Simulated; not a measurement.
## Cd_Ra in RaF2 (Fm-3m), charge 0

One charge state (0) of a substitutional impurity in RaF2 (Fm-3m), run in a cell of 48 host atoms with 1 Ra taken out and 1 Cd put in.

Calculated with an electronic-structure code; plane-wave PAW DFT, PBEsol; relaxation and single points of a defect supercell.

## 1. Set-up

The cell holds 48 atoms: 15 Ra, 1 Cd and 32 F. Cell: a = 10.965 Å, b = 10.965 Å, c = 10.965 Å, α = 109.5°, β = 109.5°, γ = 109.5°. It derives from RaF2 (space group Fm-3m). Nearest the centre at fractional (0.750, 0.750, 0.500): Cd16 at 0.00 Å, F32 at 2.74 Å, F31 at 2.74 Å, F17 at 2.74 Å, F28 at 2.74 Å, F45 at 2.74 Å, F48 at 2.74 Å, F36 at 2.74 Å.

Known beforehand: the electronic dielectric constant, 2.45, and the static one, 8.44, from a response run on this crystal (DFPT, PBEsol) at that run's own cell.

The cell's shortest repeat is 11.0 Å.

## 2. Relaxing the atoms, PBEsol

The atoms start from small random displacements, which break the site symmetry. Forces are taken at one point at (¼, ¼, ¼).

q0.relax/input.yaml

```yaml
crystal:
  lattice:
    - [-6.33056001, 6.33056001, 6.33056001]
    - [6.33056001, -6.33056001, 6.33056001]
    - [6.33056001, 6.33056001, -6.33056001]
  atoms:
    - { symbol: Ra, position: [0.0, 0.0, 0.0] }
    - { symbol: Ra, position: [0.0, 0.25, 0.75] }
    - { symbol: Ra, position: [0.0, 0.5, 0.5] }
    - { symbol: Ra, position: [0.0, 0.75, 0.25] }
    - { symbol: Ra, position: [0.25, 0.0, 0.75] }
    - { symbol: Ra, position: [0.25, 0.25, 0.5] }
    - { symbol: Ra, position: [0.25, 0.5, 0.25] }
    - { symbol: Ra, position: [0.25, 0.75, 0.0] }
    - { symbol: Ra, position: [0.5, 0.0, 0.5] }
    - { symbol: Ra, position: [0.5, 0.25, 0.25] }
    - { symbol: Ra, position: [0.5, 0.5, 0.0] }
    - { symbol: Ra, position: [0.5, 0.75, 0.75] }
    - { symbol: Ra, position: [0.75, 0.0, 0.25] }
    - { symbol: Ra, position: [0.75, 0.25, 0.0] }
    - { symbol: Ra, position: [0.75, 0.5, 0.75] }
    - { symbol: Ra, position: [0.75, 0.75, 0.5] }
    - { symbol: F, position: [0.0, 0.0, 0.75] }
    - { symbol: F, position: [0.0, 0.25, 0.5] }
    - { symbol: F, position: [0.0, 0.5, 0.25] }
    - { symbol: F, position: [0.0, 0.75, 0.0] }
    - { symbol: F, position: [0.25, 0.0, 0.5] }
    - { symbol: F, position: [0.25, 0.25, 0.25] }
    - { symbol: F, position: [0.25, 0.5, 0.0] }
    - { symbol: F, position: [0.25, 0.75, 0.75] }
    - { symbol: F, position: [0.5, 0.0, 0.25] }
    - { symbol: F, position: [0.5, 0.25, 0.0] }
    - { symbol: F, position: [0.5, 0.5, 0.75] }
    - { symbol: F, position: [0.5, 0.75, 0.5] }
    - { symbol: F, position: [0.75, 0.0, 0.0] }
    - { symbol: F, position: [0.75, 0.25, 0.75] }
    - { symbol: F, position: [0.75, 0.5, 0.5] }
    - { symbol: F, position: [0.75, 0.75, 0.25] }
    - { symbol: F, position: [0.0, 0.0, 0.25] }
    - { symbol: F, position: [0.0, 0.25, 0.0] }
    - { symbol: F, position: [0.0, 0.5, 0.75] }
    - { symbol: F, position: [0.0, 0.75, 0.5] }
    - { symbol: F, position: [0.25, 0.0, 0.0] }
    - { symbol: F, position: [0.25, 0.25, 0.75] }
    - { symbol: F, position: [0.25, 0.5, 0.5] }
    - { symbol: F, position: [0.25, 0.75, 0.25] }
    - { symbol: F, position: [0.5, 0.0, 0.75] }
    - { symbol: F, position: [0.5, 0.25, 0.5] }
    - { symbol: F, position: [0.5, 0.5, 0.25] }
    - { symbol: F, position: [0.5, 0.75, 0.0] }
    - { symbol: F, position: [0.75, 0.0, 0.5] }
    - { symbol: F, position: [0.75, 0.25, 0.25] }
    - { symbol: F, position: [0.75, 0.5, 0.0] }
    - { symbol: F, position: [0.75, 0.75, 0.75] }
  supercell: [1, 1, 1]
  defects: [{ substitution: { at: 15, symbol: Cd } }]
basis:
  ecutwfc: 420
  xc_grid: 2
hamiltonian:
  xc: pbesol
kpoints:
  mp_grid: { grid: [1, 1, 1], shift: [0.25, 0.25, 0.25] }
scf:
  occupations: { method: fixed }
  max_iter: 80
output:
  forces: true
  charged_corrections: { epsilon: 2.45, static_epsilon: 8.44 }
relax:
  f_tol: 0.02
  max_steps: 80
  random_displacement: { seed: 7130 }
checkpoint:
  write: "../q0.relax.run"
  compress: false
  write_wavefunctions: true
  write_every: 100000
```

Command:

```console
$ dft run input.yaml --threads 4 --pin off --max-ram 7536MiB --backend cpu --events-out ev --progress --plain --runs-dir out
```

Numbers of over 12 decimals in the logs are rounded to 6 here.

What it wrote:

```text
[... repeated set-up lines and file paths are left out, and long positions are rounded to six places ...]
Warning: basis.ecutwfc = 420 eV is below the records' recommended 540 eV, and the density's cutoff is lower with it unless basis.ecutrho_ratio is high enough to keep the records' density cutoff: compare with a run at a higher cutoff
Engine: dft, aarch64-unknown-linux-gnu
Pseudopotentials: kind: paw
Pseudopotential: Ra, paw, valence charge 20, recommended cutoff 540 eV (normal), Ra.paw
Pseudopotential: Cd, paw, valence charge 20, recommended cutoff 420 eV (normal), Cd.paw
Pseudopotential: F, paw, valence charge 7, recommended cutoff 420 eV (normal), F.paw
Functional definition: PBEsol
  exchange = pbesol_x
  correlation = pbesol_c
Crystal: 48 atoms, lattice volume = 1014.814 Å³
Basis set: ecut = 420 eV, 19861 PW (Γ), exchange–correlation on 180×180×180 points (8 copies of the dense FFT grid, shifted against one another)
Bands: 327, of which v1, the nominal top of the filled ones, is band 272 counted from 1 (271 counted from 0)
Symmetry: 1 space group operations
k-points: 1
Non-local potential: Ra, projectors of the file, l = 0: 3, l = 1: 3, l = 2: 3, l = 3: 3
Non-local potential: Cd, projectors of the file, l = 0: 3, l = 1: 2, l = 2: 2, l = 3: 1
Non-local potential: F, projectors of the file, l = 0: 2, l = 1: 2, l = 2: 1
PAW form: soft (Blöchl's): semilocal exchange-correlation on the pseudo side does not see the compensation charge
PAW frozen core: Ra, regenerated for the run's functional, and the local potential with it (the file was generated under x = pbe(κ = 0.804, μ = 0.219515), c = pbe(β = 0.066725))
PAW frozen core: Cd, regenerated for the run's functional, and the local potential with it (the file was generated under x = pbe(κ = 0.804, μ = 0.219515), c = pbe(β = 0.066725))
PAW frozen core: F, regenerated for the run's functional, and the local potential with it (the file was generated under x = pbe(κ = 0.804, μ = 0.219515), c = pbe(β = 0.066725))
PAW one-centre angular grid: Ra, 590 points (default); XC on 64 Gauss nodes
PAW one-centre angular grid: Cd, 590 points (default); XC on 64 Gauss nodes
PAW one-centre angular grid: F, 110 points (default); XC on 64 Gauss nodes
Initial density: superposition of atomic densities (chi_scale 0.1, normalization cell, long waves kept (reshape's long-wave potential 0.17 eV rms))
Initial wavefunctions: pseudopotential atomic-orbital guess
Functional: x = pbesol(κ = 0.804, μ = 0.123457), c = pbesol(β = 0.046)
SCF iter   1: F=—  HF=-261798.509095 eV  |F-HF|=—  |Δ(HF+E_count)|=         —  Δρ=2.33e-1  dr2=5.27e2  ethr=3.10e-3  ⟨swp⟩=5.0  Hψ=986  notcnv=0  defer=46
preconditioner: auto → Resta (q_TF=auto, 2.459 Å⁻¹)  ε∞=3.9  [insulator: Δε(μ)=1.764 eV  Ē_g=12.823 eV  n_scr=248 (ndim 8)  ℏωp=22.0 eV  f_vac=0.045  ε∞_Penn≈3.9]
SCF iter   2: F=—  HF=-261688.079087 eV  |F-HF|=—  |Δ(HF+E_count)|=    1.10e2  Δρ=1.04e-1  dr2=7.30e1  ethr=3.10e-3  ⟨swp⟩=4.0  Hψ=743  notcnv=0  defer=52
SCF iter   3: F=—  HF=-261669.635657 eV  |F-HF|=—  |Δ(HF+E_count)|=    1.84e1  Δρ=2.75e-2  dr2=1.45e1  ethr=3.10e-3  ⟨swp⟩=2.0  Hψ=545  notcnv=0  defer=51
SCF iter   4: F=—  HF=-261664.134353 eV  |F-HF|=—  |Δ(HF+E_count)|=    5.50e0  Δρ=1.22e-2  dr2=1.74e0  ethr=2.66e-3  ⟨swp⟩=4.0  Hψ=519  notcnv=0  defer=51
SCF iter   5: F=—  HF=-261663.911455 eV  |F-HF|=—  |Δ(HF+E_count)|=   2.23e-1  Δρ=4.76e-3  dr2=1.84e-1  ethr=3.20e-4  ⟨swp⟩=4.0  Hψ=698  notcnv=0  defer=51
SCF iter   6: F=—  HF=-261663.975474 eV  |F-HF|=—  |Δ(HF+E_count)|=   6.40e-2  Δρ=3.31e-3  dr2=7.79e-2  ethr=3.39e-5  ⟨swp⟩=5.0  Hψ=464  notcnv=0  defer=53
SCF iter   7: F=—  HF=-261663.990035 eV  |F-HF|=—  |Δ(HF+E_count)|=   1.46e-2  Δρ=8.00e-4  dr2=7.52e-3  ethr=1.43e-5  ⟨swp⟩=4.0  Hψ=546  notcnv=0  defer=53
SCF iter   8: F=—  HF=-261663.998734 eV  |F-HF|=—  |Δ(HF+E_count)|=   8.70e-3  Δρ=3.79e-4  dr2=1.52e-3  ethr=1.38e-6  ⟨swp⟩=4.0  Hψ=552  notcnv=0  defer=53
SCF iter   9: F=—  HF=-261664.000710 eV  |F-HF|=—  |Δ(HF+E_count)|=   1.98e-3  Δρ=2.11e-4  dr2=3.83e-4  ethr=2.80e-7  ⟨swp⟩=3.0  Hψ=552  notcnv=0  defer=53
SCF iter  10: F=—  HF=-261664.000976 eV  |F-HF|=—  |Δ(HF+E_count)|=   2.67e-4  Δρ=6.19e-5  dr2=3.11e-5  ethr=7.03e-8  ⟨swp⟩=2.0  Hψ=508  notcnv=0  defer=53
SCF iter  11: F=-261664.001017 eV  HF=-261664.001013 eV  |F-HF|=3.82e-6  |Δ(HF+E_count)|=   3.62e-5  Δρ=1.50e-5  dr2=2.29e-6  ethr=1.84e-9  ⟨swp⟩=4.0  Hψ=978  notcnv=0
SCF 1 converged in 11 iterations: F = -261664.001017 eV  dr2 = 2.29e-6
  greatest PAW one-centre occupation: 1.000 electrons in one spin orbital (limit 2), on the Cd atom at site 15 (counted from 0), in its partial waves of l = 0
relax step   1: F+E_penalty+E_count = -261664.00101654 eV  Δ(F+E_penalty+E_count) = +0.000e0 eV  max|allowed force component| = 7.212e-1 eV/Å  Δτ_max = 0.0000 Å  (11 SCF iters, dr2 threshold 1.00e-5 eV, accepted)
[... the SCF cycles and remarks between the steps are left out from here to the last step ...]
relax step   2: F+E_penalty+E_count = -261665.08258925 eV  Δ(F+E_penalty+E_count) = -1.082e0 eV  max|allowed force component| = 3.834e-1 eV/Å  Δτ_max = 0.1950 Å  (8 SCF iters, dr2 threshold 3.25e-5 eV, accepted)
relax step   3: F+E_penalty+E_count = -261665.35307827 eV  Δ(F+E_penalty+E_count) = -2.705e-1 eV  max|allowed force component| = 8.495e-2 eV/Å  Δτ_max = 0.2000 Å  (7 SCF iters, dr2 threshold 9.19e-6 eV, accepted)
relax step   4: F+E_penalty+E_count = -261665.37517500 eV  Δ(F+E_penalty+E_count) = -2.210e-2 eV  max|allowed force component| = 6.126e-2 eV/Å  Δτ_max = 0.0929 Å  (7 SCF iters, dr2 threshold 4.51e-7 eV, accepted)
relax step   5: F+E_penalty+E_count = -261665.38361298 eV  Δ(F+E_penalty+E_count) = -8.438e-3 eV  max|allowed force component| = 4.991e-2 eV/Å  Δτ_max = 0.0307 Å  (7 SCF iters, accepted)
relax step   6: F+E_penalty+E_count = -261665.40546260 eV  Δ(F+E_penalty+E_count) = -2.185e-2 eV  max|allowed force component| = 3.488e-2 eV/Å  Δτ_max = 0.1276 Å  (7 SCF iters, dr2 threshold 1.30e-6 eV, accepted)
relax step   7: F+E_penalty+E_count = -261665.40085191 eV  Δ(F+E_penalty+E_count) = +4.611e-3 eV  max|allowed force component| = 8.136e-2 eV/Å  Δτ_max = 0.1152 Å  (7 SCF iters, dr2 threshold 5.95e-7 eV, rejected (line search))
relax step   8: F+E_penalty+E_count = -261665.40843545 eV  Δ(F+E_penalty+E_count) = -2.973e-3 eV  max|allowed force component| = 3.723e-3 eV/Å  Δτ_max = 0.0520 Å  (8 SCF iters, accepted)
relax step   9: F+E_penalty+E_count = -261665.40849163 eV  Δ(F+E_penalty+E_count) = -5.618e-5 eV  max|allowed force component| = 4.602e-3 eV/Å  Δτ_max = 0.0217 Å  (7 SCF iters, accepted)
relax step  10: F+E_penalty+E_count = -261665.40871304 eV  Δ(F+E_penalty+E_count) = -2.214e-4 eV  max|allowed force component| = 5.551e-3 eV/Å  Δτ_max = 0.0352 Å  (7 SCF iters, accepted)
SCF iter   1: F=—  HF=-261665.425739 eV  |F-HF|=—  |Δ(HF+E_count)|=         —  Δρ=2.87e-3  dr2=4.24e-2  ethr=7.52e-5  ⟨swp⟩=5.0  Hψ=685  notcnv=0  defer=53
SCF iter   2: F=—  HF=-261665.410544 eV  |F-HF|=—  |Δ(HF+E_count)|=   1.52e-2  Δρ=1.24e-3  dr2=6.80e-3  ethr=7.80e-6  ⟨swp⟩=3.0  Hψ=636  notcnv=0  defer=53
SCF iter   3: F=—  HF=-261665.409517 eV  |F-HF|=—  |Δ(HF+E_count)|=   1.03e-3  Δρ=2.86e-4  dr2=3.39e-4  ethr=1.25e-6  ⟨swp⟩=3.0  Hψ=550  notcnv=0  defer=53
SCF iter   4: F=—  HF=-261665.409652 eV  |F-HF|=—  |Δ(HF+E_count)|=   1.35e-4  Δρ=1.24e-4  dr2=5.93e-5  ethr=6.24e-8  ⟨swp⟩=2.0  Hψ=453  notcnv=0  defer=51
SCF iter   5: F=—  HF=-261665.408863 eV  |F-HF|=—  |Δ(HF+E_count)|=   7.89e-4  Δρ=4.89e-5  dr2=9.76e-6  ethr=1.09e-8  ⟨swp⟩=2.0  Hψ=451  notcnv=0  defer=51
SCF iter   6: F=—  HF=-261665.408885 eV  |F-HF|=—  |Δ(HF+E_count)|=   2.17e-5  Δρ=1.33e-5  dr2=9.73e-7  ethr=1.79e-9  ⟨swp⟩=2.0  Hψ=538  notcnv=0  defer=51
SCF iter   7: F=—  HF=-261665.408887 eV  |F-HF|=—  |Δ(HF+E_count)|=   2.44e-6  Δρ=3.74e-6  dr2=1.07e-7  ethr=1.79e-10  ⟨swp⟩=2.0  Hψ=451  notcnv=0  defer=51
SCF iter   8: F=-261665.408887 eV  HF=-261665.408887 eV  |F-HF|=2.77e-8  |Δ(HF+E_count)|=   3.85e-7  Δρ=7.12e-7  dr2=3.54e-9  ethr=1.84e-11  ⟨swp⟩=4.0  Hψ=801  notcnv=0
SCF 11 converged in 8 iterations: F = -261665.408887 eV  dr2 = 3.54e-9
relax step  11: F+E_penalty+E_count = -261665.40888743 eV  Δ(F+E_penalty+E_count) = -1.744e-4 eV  max|allowed force component| = 7.470e-3 eV/Å  Δτ_max = 0.0554 Å  (8 SCF iters, accepted)
NSCF: frozen V_eff on 1 k-points
the band table was solved once a step of the walk had ended and its energy, with any forces and stress, was formed, with the checks that follow a solve (1338 applications of the Hamiltonian). They found nothing against the state; [...]
SCF converged after 8 iterations
Free energy (F): -261665.408887 eV
Harris-Foulkes:  -261665.408887 eV  (|F-HF|=2.77e-8)
Internal energy: -261665.408887 eV  (E = F + TS)
E sigma→0 (E₀):  -261665.408887 eV
Fermi energy:    4.724038 eV
--- Per-component energies (eV) ---
  E_band       = -9542.681795
  E_kinetic    = 12002.047926
  E_local      = -66499.014173  (includes V_loc(G=0)·N_el)
  E_nonlocal   = 9726.435764
  E_hartree    = 25319.298244
  E_xc         = -11626.243688
  E_vxc        = -6433.793170  (∫ρ·V_xc dr)
  E_paw        = -179107.197731  (= ΣΔE_a)
  E_vpaw       = -8978.030422  (= ΣTr[D̂ρ^β])
  E_aug_tail   = 1.077600  (compensation charges beyond the density's cutoff)
  E_ewald      = -51486.786171
  E_core_change = 4.973341  (= ΣΔE_core)
  E_smearing   = -0.000000  (= −TS)
  E_closure    = 0.000000  (closes the sum)
  Σ components = -261665.408887   (vs F -261665.408887, Δ=0.00e0)
--- Forces (eV/Å), atoms counted from 1 ---
  atom   1  Ra    -0.00130773    -0.00089558     0.00119967
  atom   2  Ra    -0.00078911     0.00430433    -0.00290755
  [... 10 atoms left out ...]
  atom  13  Ra    -0.00364361    -0.00281447     0.00053990
  [... 2 atoms left out ...]
  atom  16  Cd     0.00301234     0.00003389    -0.00057493
  atom  17  F      0.00663597     0.00589384     0.00726381
  [... 10 atoms left out ...]
  atom  28  F      0.00382236    -0.00567763    -0.00561816
  [... 2 atoms left out ...]
  atom  31  F     -0.00746973     0.00438699    -0.00633707
  atom  32  F     -0.00578254    -0.00404776     0.00343028
  [... 3 atoms left out ...]
  atom  36  F      0.00420013    -0.00421233    -0.00575521
  [... 6 atoms left out ...]
  atom  43  F      0.00119693     0.00058106     0.00358151
  [... 1 atom left out ...]
  atom  45  F     -0.00206363     0.00029318    -0.00325194
  [... 2 atoms left out ...]
  atom  48  F     -0.00167393    -0.00025029     0.00165452
  max |Σ_I F_I| component: 4.31e-5 eV/Å
--- Band table (eV) ---
  k-point 0: bands = ["-93.5931", "-54.7286", "-54.7202", "-54.7064", [... 319 left out ...] "15.1123", "15.1648", "15.1847", "15.1990"]
--- Relaxed structure (11 steps of the walk, 10 accepted, 0 SCFs on fresh bases) ---
  F+E_penalty+E_count = -261665.40888743 eV   max|allowed force component| = 7.470e-3 eV/Å
  atoms:
    - { symbol: Ra, position: [-0.004075, -0.004894, -0.005257] }
    - { symbol: Ra, position: [-0.003360, 0.245894, 0.746409] }
    [... 10 atoms left out ...]
    - { symbol: Ra, position: [0.750292, -0.001425, 0.255730] }
    [... 2 atoms left out ...]
    - { symbol: Cd, position: [0.757032, 0.748939, 0.508803] }
    - { symbol: F, position: [-0.037123, -0.036115, 0.712141] }
    [... 10 atoms left out ...]
    - { symbol: F, position: [0.544561, 0.749774, 0.498161] }
    [... 2 atoms left out ...]
    - { symbol: F, position: [0.748737, 0.534650, 0.498008] }
    - { symbol: F, position: [0.748833, 0.749786, 0.297314] }
    [... 3 atoms left out ...]
    - { symbol: F, position: [-0.001333, 0.749379, 0.502751] }
    [... 6 atoms left out ...]
    - { symbol: F, position: [0.487582, 0.485183, 0.237921] }
    [... 1 atom left out ...]
    - { symbol: F, position: [0.751817, 0.015243, 0.502077] }
    [... 2 atoms left out ...]
    - { symbol: F, position: [0.752473, 0.749337, 0.743468] }
```

Elapsed: 2.4 min, on 4 threads of Arm Neoverse V2, shared host; peak memory 3 GiB; 9.2 min of CPU time.

Step by step:

```csv
step,energy less that of the first step (eV),largest force component (eV/Å)
1,0.0000,0.7212
2,-1.0816,0.3834
3,-1.3521,0.0850
4,-1.3742,0.0613
5,-1.3826,0.0499
6,-1.4044,0.0349
7,-1.3998,0.0814
8,-1.4074,0.0037
9,-1.4075,0.0046
10,-1.4077,0.0056
11,-1.4079,0.0075
```

Relaxation step 7 was tried and not accepted.

The atoms that moved most (Å, from the sites as typed, ahead of the random displacement, the mean shift of all atoms taken out):

```csv
atom,dx,dy,dz,length
F32,0.310,0.287,-0.306,0.521
F28,-0.291,0.265,0.294,0.491
F17,-0.229,-0.253,-0.222,0.407
F31,0.219,-0.247,0.226,0.400
F45,0.102,-0.079,0.097,0.161
F43,-0.088,-0.068,-0.094,0.145
Cd16,0.009,0.100,-0.016,0.102
F48,-0.057,-0.028,0.055,0.084
```

The largest force component ends at 0.0075 eV/Å, within the tolerance of 0.02 eV/Å. The energy fell by 1.41 eV, counted from the randomly displaced start.

Neighbours of Cd16 at the end:

```csv
atom,distance (Å)
F31,2.282
F17,2.284
F32,2.294
F28,2.297
F48,2.589
F36,2.671
F43,2.940
F45,2.964
```

[end of part 1 of 2]

[Logs are printed without paths, hosts, clocks, repeated set-up lines and the standing remarks that a program may print on its own settings, such as how far it seeks lower states.]

[Hosts, paths, dates, database ids (printed as entryN), source tags and the programs' standing remarks are cut or masked in the printed files.]

[A defect's name tells the site on which it was built; relaxed atoms can leave that site.]

[For some hosts the program warned that the k-mesh of the response run may be too coarse for force constants and the static dielectric constant; such warnings are not shown here.]
